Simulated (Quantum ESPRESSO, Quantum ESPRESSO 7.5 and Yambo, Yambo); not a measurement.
# Quasiparticle gap of Mg2Ge (Fm-3m) in Yambo

How does a plane-wave GW calculation on Mg2Ge (Fm-3m) run from the first input to the gap?

Calculated with Quantum ESPRESSO 7.5 and Yambo 5.3.0; PBE and many-body steps on it, plane waves.

The database entry behind the starting cell differs from later determinations by our own check (0.1 to 0.3 % short, probably kX units), so it need not match the best structure at ambient conditions.

## 1. The structure

The structure is cubic, space group Fm-3m (No. 225). The conventional cell has a = 6.378 Å, b = 6.378 Å, c = 6.378 Å, α = 90.00°, β = 90.00°, γ = 90.00°. Nearest to Mg lie 4 Ge at 2.76 Å. Nearest to Ge lie 8 Mg at 2.76 Å. Farther neighbours are not listed.

As a file:

```cif
data_structure
_symmetry_space_group_name_H-M 'P 1'
_symmetry_Int_Tables_number 1
_cell_length_a 4.5099
_cell_length_b 4.5099
_cell_length_c 4.5099
_cell_angle_alpha 60.000
_cell_angle_beta 60.000
_cell_angle_gamma 60.000
_cell_volume 64.86
loop_
_atom_site_label
_atom_site_type_symbol
_atom_site_fract_x
_atom_site_fract_y
_atom_site_fract_z
_atom_site_occupancy
Mg1 Mg 0.25000 0.25000 0.25000 1
Mg2 Mg 0.75000 0.75000 0.75000 1
Ge3 Ge 0.00000 0.00000 0.00000 1
```

The cell and positions come from the Crystallography Open Database and are kept as given unless a step says otherwise.

## 2. Ground state

This step: Quantum ESPRESSO 7.5; DFT, PBE, plane waves, norm-conserving pseudopotentials.

The ground-state density comes first.

The input, pw.in:

```
&control
  calculation = 'scf'
  prefix = 'x'
  outdir = 'o'
  pseudo_dir = 'pseudo'
/
&system
  ibrav = 0
  nat = 3
  ntyp = 2
  ecutwfc = 116.0
  nbnd = 26
  force_symmorphic = .true.
/
&electrons
  conv_thr = 1e-10
  electron_maxstep = 80
  mixing_beta = 0.5
/
ATOMIC_SPECIES
  Mg 24.305 Mg.upf
  Ge 72.63 Ge.upf
CELL_PARAMETERS angstrom
  0.0000000000 3.1890000000 3.1890000000
  3.1890000000 0.0000000000 3.1890000000
  3.1890000000 3.1890000000 -0.0000000000
ATOMIC_POSITIONS crystal
  Mg 0.2500000000 0.2500000000 0.2500000000
  Mg 0.7500000000 0.7500000000 0.7500000000
  Ge 0.0000000000 0.0000000000 0.0000000000
K_POINTS automatic
  6 6 6 0 0 0
```

Started as:

```sh
OMP_NUM_THREADS=1 mpirun -n 4 pw.x -nk 4 -in pw.in > pw.out
```

Log:

```text
Program PWSCF v.7.5 starts

     This program is part of the open-source Quantum ESPRESSO suite
     for quantum simulation of materials; please cite
         "P. Giannozzi et al., J. Phys.:Condens. Matter 21 395502 (2009);
         "P. Giannozzi et al., J. Phys.:Condens. Matter 29 465901 (2017);
         "P. Giannozzi et al., J. Chem. Phys. 152 154105 (2020);
     in publications or presentations arising from this work. More details at
     Message from routine setup:
     using ibrav=0 with symmetry is DISCOURAGED, use correct ibrav instead

     G-vector sticks info

     bravais-lattice index     =            0
     lattice parameter (alat)  =       8.5225  a.u.
     unit-cell volume          =     437.7137 (a.u.)^3
     number of atoms/cell      =            3
     number of atomic types    =            2
     number of electrons       =        42.00
     number of Kohn-Sham states=           26
     kinetic-energy cutoff     =     116.0000  Ry
     charge density cutoff     =     464.0000  Ry
     scf convergence threshold =      1.0E-10
     mixing beta               =       0.5000
     number of iterations used =            8  plain     mixing
     Exchange-correlation= PBE
                           (   1   4   3   4   0   0   0)

     celldm(1)=   8.522527  celldm(2)=   0.000000  celldm(3)=   0.000000
     celldm(4)=   0.000000  celldm(5)=   0.000000  celldm(6)=   0.000000

     crystal axes: (cart. coord. in units of alat)
               a(1) = (   0.000000   0.707107   0.707107 )
               a(2) = (   0.707107   0.000000   0.707107 )
               a(3) = (   0.707107   0.707107  -0.000000 )

     reciprocal axes: (cart. coord. in units 2 pi/alat)
               b(1) = ( -0.707107  0.707107  0.707107 )
               b(2) = (  0.707107 -0.707107  0.707107 )
               b(3) = (  0.707107  0.707107 -0.707107 )
     Pseudo is Norm-conserving, Zval = 10.0
     Generated using ONCVPSP code by D. R. Hamann
     Using radial grid of 1510 points,  4 beta functions with:
     Pseudo is Norm-conserving + core correction, Zval = 22.0
     Generated using ONCVPSP code by D. R. Hamann
     Using radial grid of 1560 points,  6 beta functions with:
     Mg               10.00    24.30500     Mg( 1.00)
     Ge               22.00    72.63000     Ge( 1.00)

     48 Sym. Ops., with inversion, found

   Cartesian axes

     site n.     atom                  positions (alat units)
         1        Mg     tau(   1) = (   0.3535534   0.3535534   0.3535534  )
         2        Mg     tau(   2) = (   1.0606602   1.0606602   1.0606602  )
         3        Ge     tau(   3) = (   0.0000000   0.0000000   0.0000000  )

     number of k points=    16
                       cart. coord. in units 2pi/alat
        k(    1) = (   0.0000000   0.0000000   0.0000000), wk =   0.0092593
        k(    2) = (   0.1178511   0.1178511  -0.1178511), wk =   0.0740741
        k(    3) = (   0.2357023   0.2357023  -0.2357023), wk =   0.0740741
        k(    4) = (  -0.3535534  -0.3535534   0.3535534), wk =   0.0370370
        k(    5) = (   0.2357023   0.0000000  -0.0000000), wk =   0.0555556
        k(    6) = (   0.3535534   0.1178511  -0.1178511), wk =   0.2222222
        k(    7) = (  -0.2357023  -0.4714045   0.4714045), wk =   0.2222222
        k(    8) = (  -0.1178511  -0.3535534   0.3535534), wk =   0.2222222
        k(    9) = (   0.0000000  -0.2357023   0.2357023), wk =   0.1111111
        k(   10) = (   0.4714045   0.0000000  -0.0000000), wk =   0.0555556
     [... 4 further rows ...]
        k(   15) = (  -0.1178511  -0.3535534   0.5892557), wk =   0.2222222
        k(   16) = (  -0.7071068   0.2357023   0.0000000), wk =   0.1111111

     Dense  grid:    74129 G-vectors     FFT dimensions: (  60,  60,  60)

     Initial potential from superposition of free atoms

     starting charge      41.9976, renormalised to      42.0000
     Starting wfcs are   23 randomized atomic wfcs +    3 random wfcs

     per-process dynamical memory:    59.1 Mb

     Self-consistent Calculation

     iteration #  1     ecut=   116.00 Ry     beta= 0.50

     Threshold (ethr) on eigenvalues was too large:
     Diagonalizing with lowered threshold

     total energy              =    -796.91517570 Ry
     estimated scf accuracy    <       0.11706956 Ry

     iteration #  2     ecut=   116.00 Ry     beta= 0.50

     total energy              =    -796.93221540 Ry
     estimated scf accuracy    <       0.00670812 Ry

     iteration #  3     ecut=   116.00 Ry     beta= 0.50

     total energy              =    -796.93277410 Ry
     estimated scf accuracy    <       0.00112700 Ry

     iteration #  4     ecut=   116.00 Ry     beta= 0.50

     total energy              =    -796.93281305 Ry
     estimated scf accuracy    <       0.00008416 Ry

     iteration #  5     ecut=   116.00 Ry     beta= 0.50

     total energy              =    -796.93281725 Ry
     estimated scf accuracy    <       0.00000190 Ry

     iteration #  6     ecut=   116.00 Ry     beta= 0.50

     total energy              =    -796.93281765 Ry
     estimated scf accuracy    <       0.00000093 Ry

     iteration #  7     ecut=   116.00 Ry     beta= 0.50

     total energy              =    -796.93281782 Ry
     estimated scf accuracy    <          3.1E-09 Ry

     iteration #  8     ecut=   116.00 Ry     beta= 0.50

     total energy              =    -796.93281782 Ry
     estimated scf accuracy    <          5.4E-10 Ry

     iteration #  9     ecut=   116.00 Ry     beta= 0.50

     End of self-consistent calculation

          k = 0.0000 0.0000 0.0000 (  9257 PWs)   bands (ev):

  -155.2770-102.4054-102.4054-102.4054 -68.6299 -68.6270 -35.4076 -35.4076
   -35.4076 -35.3938 -35.3938 -35.3938 -16.1336 -16.1336 -16.1336 -16.1155
   -16.1155  -2.2447   7.5212   7.5212   7.5212   8.5667  10.3316  10.3316
    10.3316  13.6739

          k = 0.1179 0.1179-0.1179 (  9270 PWs)   bands (ev):

  -155.2770-102.4054-102.4054-102.4054 -68.6297 -68.6272 -35.4067 -35.4066
   -35.4066 -35.3948 -35.3947 -35.3947 -16.1336 -16.1333 -16.1333 -16.1154
   -16.1154  -2.0155   5.5982   7.2666   7.2666   9.1370  10.7413  10.7413
    11.2789  12.6545

          k = 0.2357 0.2357-0.2357 (  9222 PWs)   bands (ev):

  -155.2770-102.4054-102.4054-102.4054 -68.6292 -68.6278 -35.4044 -35.4042
   -35.4042 -35.3976 -35.3973 -35.3973 -16.1336 -16.1328 -16.1328 -16.1153
   -16.1153  -1.4263   3.5768   6.9150   6.9150   8.7109  10.5504  10.5504
    12.6183  13.5621

          k =-0.3536-0.3536 0.3536 (  9264 PWs)   bands (ev):

     [... further k-points ...]

     highest occupied, lowest unoccupied level (ev):     7.5212    7.6559

!    total energy              =    -796.93281782 Ry
     estimated scf accuracy    <          2.1E-11 Ry

     The total energy is the sum of the following terms:
     one-electron contribution =    -720.71129743 Ry
     hartree contribution      =     347.47108677 Ry
     xc contribution           =     -86.86310765 Ry
     ewald contribution        =    -336.82949950 Ry

     convergence has been achieved in   9 iterations

     XML data file, charge density, pseudopotentials, collected wavefunctions

=------------------------------------------------------------------------------=
   JOB DONE.
=------------------------------------------------------------------------------=
```

Elapsed: 13 s, on 4 MPI ranks of Arm Neoverse V2, shared host; peak memory 0.45 GiB.

This step gave:

| Item | Value |
| --- | --- |
| total energy | -10842.8234 eV |
| gap | 0.1347 eV |
| k of the valence top | 0, 0, 0 |
| k of the conduction bottom | 0, -0.5, -0.5 |
| least direct gap | 1.045 eV |

The gap is indirect, with the least direct gap 0.91 eV higher.

## 3. Bands along the symmetry lines

Levels along a band path, at the cheap level, show where the edges lie and whether the meshes to come will hold them.

The input, pw.in:

```
&control
  calculation = 'bands'
  prefix = 'x'
  outdir = 'o'
  pseudo_dir = 'pseudo'
/
&system
  ibrav = 0
  nat = 3
  ntyp = 2
  ecutwfc = 116.0
  nbnd = 27
  force_symmorphic = .true.
/
&electrons
  conv_thr = 1e-9
  electron_maxstep = 80
  diago_full_acc = .true.
  diago_thr_init = 5e-6
/
ATOMIC_SPECIES
  Mg 24.305 Mg.upf
  Ge 72.63 Ge.upf
CELL_PARAMETERS angstrom
  0.0000000000 3.1890000000 3.1890000000
  3.1890000000 0.0000000000 3.1890000000
  3.1890000000 3.1890000000 -0.0000000000
ATOMIC_POSITIONS crystal
  Mg 0.2500000000 0.2500000000 0.2500000000
  Mg 0.7500000000 0.7500000000 0.7500000000
  Ge 0.0000000000 0.0000000000 0.0000000000
K_POINTS crystal
  50
  0.00000000 0.00000000 0.00000000 1
  0.06250000 0.00000000 0.06250000 1
  0.12500000 0.00000000 0.12500000 1
  0.18750000 0.00000000 0.18750000 1
  0.25000000 0.00000000 0.25000000 1
  0.31250000 0.00000000 0.31250000 1
  0.37500000 0.00000000 0.37500000 1
  0.43750000 0.00000000 0.43750000 1
  0.50000000 0.00000000 0.50000000 1
  0.51562500 0.03125000 0.51562500 1
  0.53125000 0.06250000 0.53125000 1
  0.54687500 0.09375000 0.54687500 1
  0.56250000 0.12500000 0.56250000 1
  0.57812500 0.15625000 0.57812500 1
  0.59375000 0.18750000 0.59375000 1
  0.60937500 0.21875000 0.60937500 1
  0.62500000 0.25000000 0.62500000 1
  0.37500000 0.37500000 0.75000000 1
  0.32812500 0.32812500 0.65625000 1
  0.28125000 0.28125000 0.56250000 1
  0.23437500 0.23437500 0.46875000 1
  0.18750000 0.18750000 0.37500000 1
  0.14062500 0.14062500 0.28125000 1
  0.09375000 0.09375000 0.18750000 1
  0.04687500 0.04687500 0.09375000 1
  0.00000000 0.00000000 0.00000000 1
  0.06250000 0.06250000 0.06250000 1
  0.12500000 0.12500000 0.12500000 1
  0.18750000 0.18750000 0.18750000 1
  0.25000000 0.25000000 0.25000000 1
  0.31250000 0.31250000 0.31250000 1
  0.37500000 0.37500000 0.37500000 1
  0.43750000 0.43750000 0.43750000 1
  0.50000000 0.50000000 0.50000000 1
  0.50000000 0.46875000 0.53125000 1
  0.50000000 0.43750000 0.56250000 1
  0.50000000 0.40625000 0.59375000 1
  0.50000000 0.37500000 0.62500000 1
  0.50000000 0.34375000 0.65625000 1
  0.50000000 0.31250000 0.68750000 1
  0.50000000 0.28125000 0.71875000 1
  0.50000000 0.25000000 0.75000000 1
  0.50000000 0.21875000 0.71875000 1
  0.50000000 0.18750000 0.68750000 1
  0.50000000 0.15625000 0.65625000 1
  0.50000000 0.12500000 0.62500000 1
  0.50000000 0.09375000 0.59375000 1
  0.50000000 0.06250000 0.56250000 1
  0.50000000 0.03125000 0.53125000 1
  0.50000000 0.00000000 0.50000000 1
```

Log:

```text
[banner, memory and clock lines left out]
Program PWSCF v.7.5 starts

     Atomic positions and unit cell read from directory:
     o/x.save/

     Message from routine setup:
     using ibrav=0 with symmetry is DISCOURAGED, use correct ibrav instead

     G-vector sticks info

     bravais-lattice index     =            0
     lattice parameter (alat)  =       8.5225  a.u.
     unit-cell volume          =     437.7137 (a.u.)^3
     number of atoms/cell      =            3
     number of atomic types    =            2
     number of electrons       =        42.00
     number of Kohn-Sham states=           27
     kinetic-energy cutoff     =     116.0000  Ry
     charge density cutoff     =     464.0000  Ry
     Exchange-correlation= PBE
                           (   1   4   3   4   0   0   0)

     celldm(1)=   8.522527  celldm(2)=   0.000000  celldm(3)=   0.000000
     celldm(4)=   0.000000  celldm(5)=   0.000000  celldm(6)=   0.000000

     crystal axes: (cart. coord. in units of alat)
               a(1) = (   0.000000   0.707107   0.707107 )
               a(2) = (   0.707107   0.000000   0.707107 )
               a(3) = (   0.707107   0.707107  -0.000000 )

     reciprocal axes: (cart. coord. in units 2 pi/alat)
               b(1) = ( -0.707107  0.707107  0.707107 )
               b(2) = (  0.707107 -0.707107  0.707107 )
               b(3) = (  0.707107  0.707107 -0.707107 )
     Pseudo is Norm-conserving, Zval = 10.0
     Generated using ONCVPSP code by D. R. Hamann
     Using radial grid of 1510 points,  4 beta functions with:
     Pseudo is Norm-conserving + core correction, Zval = 22.0
     Generated using ONCVPSP code by D. R. Hamann
     Using radial grid of 1560 points,  6 beta functions with:
     Mg               10.00    24.30500     Mg( 1.00)
     Ge               22.00    72.63000     Ge( 1.00)

     48 Sym. Ops., with inversion, found

   Cartesian axes

     site n.     atom                  positions (alat units)
         1        Mg     tau(   1) = (   0.3535534   0.3535534   0.3535534  )
         2        Mg     tau(   2) = (   1.0606602   1.0606602   1.0606602  )
         3        Ge     tau(   3) = (   0.0000000   0.0000000   0.0000000  )

     number of k points=    50
                       cart. coord. in units 2pi/alat
        k(    1) = (   0.0000000   0.0000000   0.0000000), wk =   0.0400000
        k(    2) = (   0.0000000   0.0883883   0.0000000), wk =   0.0400000
        k(    3) = (   0.0000000   0.1767767   0.0000000), wk =   0.0400000
[...]
[... 38 further rows ...]
        k(   49) = (   0.0441942   0.7071068   0.0000000), wk =   0.0400000
        k(   50) = (   0.0000000   0.7071068   0.0000000), wk =   0.0400000

     Dense  grid:    74129 G-vectors     FFT dimensions: (  60,  60,  60)

     The potential is recalculated from file :
     o/x.save/charge-density

     Starting wfcs are   23 randomized atomic wfcs +    4 random wfcs

     Band Structure Calculation

     End of band structure calculation

          k = 0.0000 0.0000 0.0000 (  9257 PWs)   bands (ev):

  -155.2769-102.4054-102.4054-102.4054 -68.6299 -68.6270 -35.4075 -35.4075
   -35.4075 -35.3938 -35.3938 -35.3938 -16.1335 -16.1335 -16.1335 -16.1154
   -16.1154  -2.2447   7.5212   7.5212   7.5212   8.5667  10.3316  10.3316
    10.3316  13.6507  13.6739

          k = 0.0000 0.0884 0.0000 (  9297 PWs)   bands (ev):

  -155.2769-102.4054-102.4054-102.4054 -68.6299 -68.6271 -35.4076 -35.4076
   -35.4069 -35.3944 -35.3937 -35.3937 -16.1336 -16.1335 -16.1335 -16.1155
[...]
10.5582  12.8508  13.7049

          k = 0.0000 0.1768 0.0000 (  9265 PWs)   bands (ev):

  -155.2769-102.4054-102.4054-102.4054 -68.6298 -68.6272 -35.4078 -35.4078
[...]
11.1200  11.8915  13.8673

          k = 0.0000 0.2652-0.0000 (  9245 PWs)   bands (ev):

[...]
k =-0.0000 0.4419 0.0000 (  9229 PWs)   bands (ev):

[...]
k = 0.0000 0.5303-0.0000 (  9244 PWs)   bands (ev):

[...]
k =-0.0000 0.6187 0.0000 (  9236 PWs)   bands (ev):

[...]
k = 0.5303 0.5303-0.0000 (  9214 PWs)   bands (ev):

[...]
k = 0.1326 0.7071-0.0000 (  9222 PWs)   bands (ev):

[...]
k = 0.0884 0.7071-0.0000 (  9222 PWs)   bands (ev):

[...]
k = 0.0442 0.7071 0.0000 (  9228 PWs)   bands (ev):

  -155.2769-102.4054-102.4054-102.4054 -68.6289 -68.6280 -35.4111 -35.4092
[...]
15.4546  15.9431  16.4983

          k = 0.0000 0.7071 0.0000 (  9272 PWs)   bands (ev):

  -155.2769-102.4054-102.4054-102.4054 -68.6289 -68.6280 -35.4111 -35.4092
   -35.4092 -35.3924 -35.3924 -35.3910 -16.1350 -16.1314 -16.1314 -16.1162
   -16.1143  -0.5375   2.9739   5.4995   5.4995   7.6559   8.0643  15.4447
    15.4447  16.4434  16.5541

     XML data file, pseudopotentials, collected wavefunctions
```

Wall time 9.4 s (4 MPI ranks); peak memory 0.35 GiB; 37 s of CPU time.

This step gave:

| Property | Result |
| --- | --- |
| gap | 0.1347 eV |
| k of the valence top | 0, 0, 0 |
| k of the conduction bottom | 0.5, 0, 0.5 |
| least direct gap | 1.045 eV |

The gap is 0.135 eV, as in the run before at this level.

The electronic bands at the labelled points (eV, zero at the top of the highest filled band):

| point | band 18 | band 19 | band 20 | band 21 | band 22 | band 23 | band 24 | band 25 |
| --- | --- | --- | --- | --- | --- | --- | --- | --- |
| Γ | -9.77 | 0.00 | 0.00 | 0.00 | 1.05 | 2.81 | 2.81 | 2.81 |
| halfway | -9.10 | -2.73 | -1.30 | -1.30 | 1.37 | 1.74 | 5.12 | 5.12 |
| X | -8.06 | -4.55 | -2.02 | -2.02 | 0.13 | 0.54 | 7.92 | 7.92 |
| halfway | -8.05 | -4.44 | -2.67 | -1.94 | 0.38 | 1.35 | 7.19 | 7.23 |
| U | -8.08 | -4.11 | -3.52 | -1.69 | 0.70 | 3.13 | 6.06 | 6.10 |
| jump to K | -8.08 | -4.11 | -3.52 | -1.69 | 0.70 | 3.13 | 6.06 | 6.10 |
| halfway | -9.04 | -3.17 | -2.01 | -0.40 | 2.28 | 3.61 | 3.67 | 3.70 |
| Γ | -9.77 | 0.00 | 0.00 | 0.00 | 1.05 | 2.81 | 2.81 | 2.81 |
| halfway | -9.27 | -3.01 | -0.45 | -0.45 | 1.40 | 3.25 | 3.25 | 4.78 |
| L | -8.52 | -4.87 | -0.74 | -0.74 | 1.01 | 2.75 | 2.75 | 4.84 |
| halfway | -8.30 | -4.48 | -2.61 | -1.52 | 2.26 | 2.37 | 4.73 | 5.33 |
| W | -8.03 | -3.69 | -3.69 | -2.72 | 2.78 | 3.73 | 3.78 | 3.78 |
| halfway | -8.04 | -4.33 | -2.73 | -2.43 | 1.13 | 1.64 | 5.87 | 6.34 |
| X | -8.06 | -4.55 | -2.02 | -2.02 | 0.13 | 0.54 | 7.92 | 7.92 |

The electronic bands as a text plot (rows in eV, shown from -8.0 to 4.1 only):

```
    3.9 |                     +++++++      +         +   +++
    3.4 |  ++             +      ++      ++++       +    + +
    2.8 |++              +         ++++++++  +++++++   ++++ +
    2.3 |  +++                  +++                 +++++  +
    1.8 |    +++        +     ++   ++    ++         ++      ++
    1.3 | +   ++       +    ++       +  +  +++++  ++         ++
    0.8 |+      +++++ +  +++          ++        ++            +++
    0.3 |         +++++++                                      ++
   -0.2 |**                     ************
   -0.7 | ****                **   ***  *   ********
   -1.2 |  ** **           ***   **      **       ****
   -1.7 |       ***    ****        **               * **
   -2.2 |    *     ****         *          *         *  *    ****
   -2.7 |     **       **     ** **                   *  ******
   -3.2 |       **       *  **  *           *          **   *
   -3.7 |                 ******             **          ***
   -4.2 |         ***  ****                    *       **   ***
   -4.7 |            **                         *******        **
   -5.2 |
   -5.7 |
   -6.2 |
   -6.7 |
   -7.2 |
   -7.7 |
         Γ           X  U|K            Γ         L        W     X
```

(Part 1 of 3 ends here.)

[Paths, hosts, dates, memory and timing lines, banners, echoed tables and standing remarks are left out of the program output.]

[Logs are printed without paths, hosts, clocks, repeated set-up lines and the standing remarks that a program may print on its own settings, such as how far it seeks lower states.]

[Runs of the session that timed out or met a known fault of the program may be left out.]

[Hosts, paths, dates, database ids (printed as entryN), source tags and the programs' standing remarks are cut or masked in the printed files.]
